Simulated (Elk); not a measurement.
# How all numerical settings together moves the magnetism of Li2MnO2

Wanted: the cheapest choice of all numerical settings together that holds the magnetic results of Li2MnO2.

Program: Elk 11.2.3 (patched build). Level of theory: revPBE with U = 4.90 eV, J = 0.90 eV on Mn d; all-electron APW+lo, Dirac cores, scalar-relativistic bands. Results are calculated unless marked as measured.

Report form: the programs' logs are mostly left out.

## Step 1: The starting structure

Symmetry: P-3m1, No. 164, trigonal system. The conventional cell has a = 3.195 Å, b = 3.195 Å, c = 5.303 Å, α = 90.00°, β = 90.00°, γ = 120.00°. Li has 4 O at 1.91 to 1.99 Å nearest. Mn has 6 O at 2.27 Å nearest. Nearest to O lie 4 Li at 1.91 to 1.99 Å and 3 Mn at 2.27 Å. Farther neighbours and most contacts between anions are not listed.

Coordinates:

```cif
data_structure
_symmetry_space_group_name_H-M 'P-3m1'
_symmetry_Int_Tables_number 164
_cell_length_a 3.1950
_cell_length_b 3.1950
_cell_length_c 5.3030
_cell_angle_alpha 90.000
_cell_angle_beta 90.000
_cell_angle_gamma 120.000
_cell_volume 46.88
loop_
_atom_site_label
_atom_site_type_symbol
_atom_site_symmetry_multiplicity
_atom_site_Wyckoff_symbol
_atom_site_fract_x
_atom_site_fract_y
_atom_site_fract_z
_atom_site_occupancy
Li1 Li 2 d 0.66667 0.33333 0.39100 1
Mn1 Mn 1 a 0.00000 0.00000 0.00000 1
O1 O 2 d 0.33333 0.66667 0.24900 1
```

## Step 2: Rung 1 (rgkmax 5, mesh 4×4×2), start ferro +

Several settings change at once from rung to rung, from a quick look to a careful run; the headings and inputs name them.

Moments are seeded by fields in the spheres (the last three columns under atoms), set against the wanted direction and reduced each loop.

elk.in reads:

```
tasks
  0

xctype
  21

rgkmax
  5.0

nempty
  4

swidth
  0.003

reducebf
  0.6

epsengy
  1e-05

maxscl
  100

lmaxi
  3

lmaxapw
  6

lmaxo
  4

gmaxvr
  10.0

spinpol
  .true.

sppath
  './'

avec
  6.03767496818 0.00000000000 0.00000000000
  -3.01883748409 5.22877990225 0.00000000000
  0.00000000000 0.00000000000 10.02121763889

atoms
  3
  'Li.in'
  2
  0.6666666667 0.3333333333 0.3910000000   0.000000 0.000000 0.000000
  0.3333333333 0.6666666667 0.6090000000   0.000000 0.000000 0.000000
  'Mn.in'
  1
  0.0000000000 0.0000000000 0.0000000000   0.000000 0.000000 -0.337500
  'O.in'
  2
  0.3333333333 0.6666666667 0.2490000000   0.000000 0.000000 0.000000
  0.6666666667 0.3333333333 0.7510000000   0.000000 0.000000 0.000000

ngridk
  4 4 2

dft+u
  1 1
  2 2 0.180072 0.033074
```

Command:

```console
$ OMP_NUM_THREADS=4 elk
```

Elapsed: 18 s, on 4 threads of Arm Neoverse V1, shared host; peak memory 0.2 GiB; 64 s of CPU time.

Spin moment in the muffin-tin sphere by atom:

| atom | spin moment in the muffin-tin sphere (μB) |
| --- | --- |
| Li1 | 0.00 |
| Li2 | 0.00 |
| Mn3 | 4.61 |
| O4 | 0.07 |
| O5 | 0.07 |

Read from the output:

```yaml
magnetization: 5.000 μB
final_state: ferromagnetic
```

After 26 cycles the largest moment stands at 4.61 μB.

## Step 3: Rung 2 (rgkmax 6, mesh 4×4×4), start ferro +

Edit elk.in of step 2 so:

```diff
@@ -7,6 +7,6 @@
 rgkmax
-  5.0
+  6.0
 
 nempty
-  4
+  6
 
@@ -31,6 +31,6 @@
 lmaxo
-  4
+  6
 
 gmaxvr
-  10.0
+  12.0
 
@@ -62,3 +62,3 @@
 ngridk
-  4 4 2
+  4 4 4
```

Command:

```console
$ OMP_NUM_THREADS=4 elk
```

The job ended after 54 s (4 threads; peak memory 0.3 GiB).

Spin moment in the muffin-tin sphere by atom:

| atom | spin moment in the muffin-tin sphere (μB) |
| --- | --- |
| Li1 | 0.00 |
| Li2 | 0.00 |
| Mn3 | 4.63 |
| O4 | 0.07 |
| O5 | 0.07 |

Read from the output:

```
magnetization : 5.000 μB
final state   : ferromagnetic
```

The largest moment moves by +0.01 μB from rung 1, at 2.8 times its CPU time.

## Step 4: Rung 3 (rgkmax 7, mesh 8×8×4), start ferro +

Edit elk.in of step 3 so:

```diff
@@ -7,6 +7,6 @@
 rgkmax
-  6.0
+  7.0
 
 nempty
-  6
+  10
 
@@ -28,3 +28,3 @@
 lmaxapw
-  6
+  8
 
@@ -62,3 +62,3 @@
 ngridk
-  4 4 4
+  8 8 4
```

Command:

```console
$ OMP_NUM_THREADS=4 elk
```

The job ended after 2.8 min (4 threads; peak memory 0.28 GiB; 11 min of CPU time).

This step gave:

```
magnetization  : 5.000 μB
final state    : ferromagnetic
largest moment : 4.636 μB
```

The largest moment moves by +0.01 μB from rung 2, at 3.7 times its CPU time.

## Step 5: Rung 4 (rgkmax 8, mesh 10×10×6), start ferro +

Edit elk.in of step 4 so:

```diff
@@ -7,6 +7,6 @@
 rgkmax
-  7.0
+  8.0
 
 nempty
-  10
+  16
 
@@ -28,9 +28,9 @@
 lmaxapw
+  10
+
+lmaxo
   8
 
-lmaxo
-  6
-
 gmaxvr
-  12.0
+  16.0
 
@@ -62,3 +62,3 @@
 ngridk
-  8 8 4
+  10 10 6
```

Command:

```console
$ OMP_NUM_THREADS=4 elk
```

It took 14 min on 4 threads; peak memory 0.61 GiB.

This step gave:

* magnetization: 5.000 μB
* final state: ferromagnetic
* largest moment: 4.642 μB

The largest moment moves by +0.01 μB from rung 3, at 5.1 times its CPU time.

## Step 6: An attempt with other settings

An input with a fault is tried, to see how the program answers.

Edit elk.in of step 2 so:

```diff
@@ -7,6 +7,6 @@
 rgkmax
-  5.0
+  7.0
 
 nempty
-  4
+  14
 
@@ -22,3 +22,3 @@
 maxscl
-  100
+  50
 
@@ -26,11 +26,2 @@
   3
-
-lmaxapw
-  6
-
-lmaxo
-  4
-
-gmaxvr
-  10.0
 
@@ -41,2 +32,5 @@
   './'
+
+scale
+  1.88972612
 
@@ -62,3 +56,3 @@
 ngridk
-  4 4 2
+  10 10 6
```

Command:

```console
$ OMP_NUM_THREADS=4 elk
```

Run time: 5 min. Hardware: 4 threads; peak memory 0.88 GiB.

The run was cut off at its time limit.

The fault put into the input: lattice vectors scaled to bohr twice.

The vectors were already in bohr, so the added factor sets the atoms 1.89 times too far apart.

## Step 7: The rungs together

Ladder, by row:

| rung | rgkmax | mesh | empty states an atom | state from the first start | moment, first (μB) | CPU time (s) |
| --- | --- | --- | --- | --- | --- | --- |
| 1 | 5 | 4x4x2 | 4 | ferromagnetic | 4.613 | 64.2 |
| 2 | 6 | 4x4x4 | 6 | ferromagnetic | 4.627 | 177.6 |
| 3 | 7 | 8x8x4 | 10 | ferromagnetic | 4.636 | 652.7 |
| 4 | 8 | 10x10x6 | 16 | ferromagnetic | 4.642 | 3331 |

## Step 8: Outcome

- range of the moment in the table, first start: 4.61 to 4.64 μB
- range of CPU time: 64 s to 56 min
- first rung from which all stay within 0.03 μB of the last: 1

**Reading.** From rung 1 on the result stays within 0.029 μB of the last rung, inside the margin of 0.03 μB set for it, at 1.9 % of the last rung's cost. Only the parallel start was run, so no other order was compared. With a GGA and lmaxo under 10 this build's totals carry angular errors that reach some ten meV an atom in oxides, so smaller differences are in doubt.

[Logs and program files are shortened in this print: banners, set-up blocks, solver, clock and traceback lines can be left out without a mark of their own.]

[Logs are printed without paths, hosts, clocks, repeated set-up lines and the standing remarks that a program may print on its own settings, such as how far it seeks lower states.]

[Hosts, paths, dates, database ids (printed as entryN), source tags and the programs' standing remarks are cut or masked in the printed files.]

[Where a cell is said to come from a database of computed structures, the database is the Materials Project.]
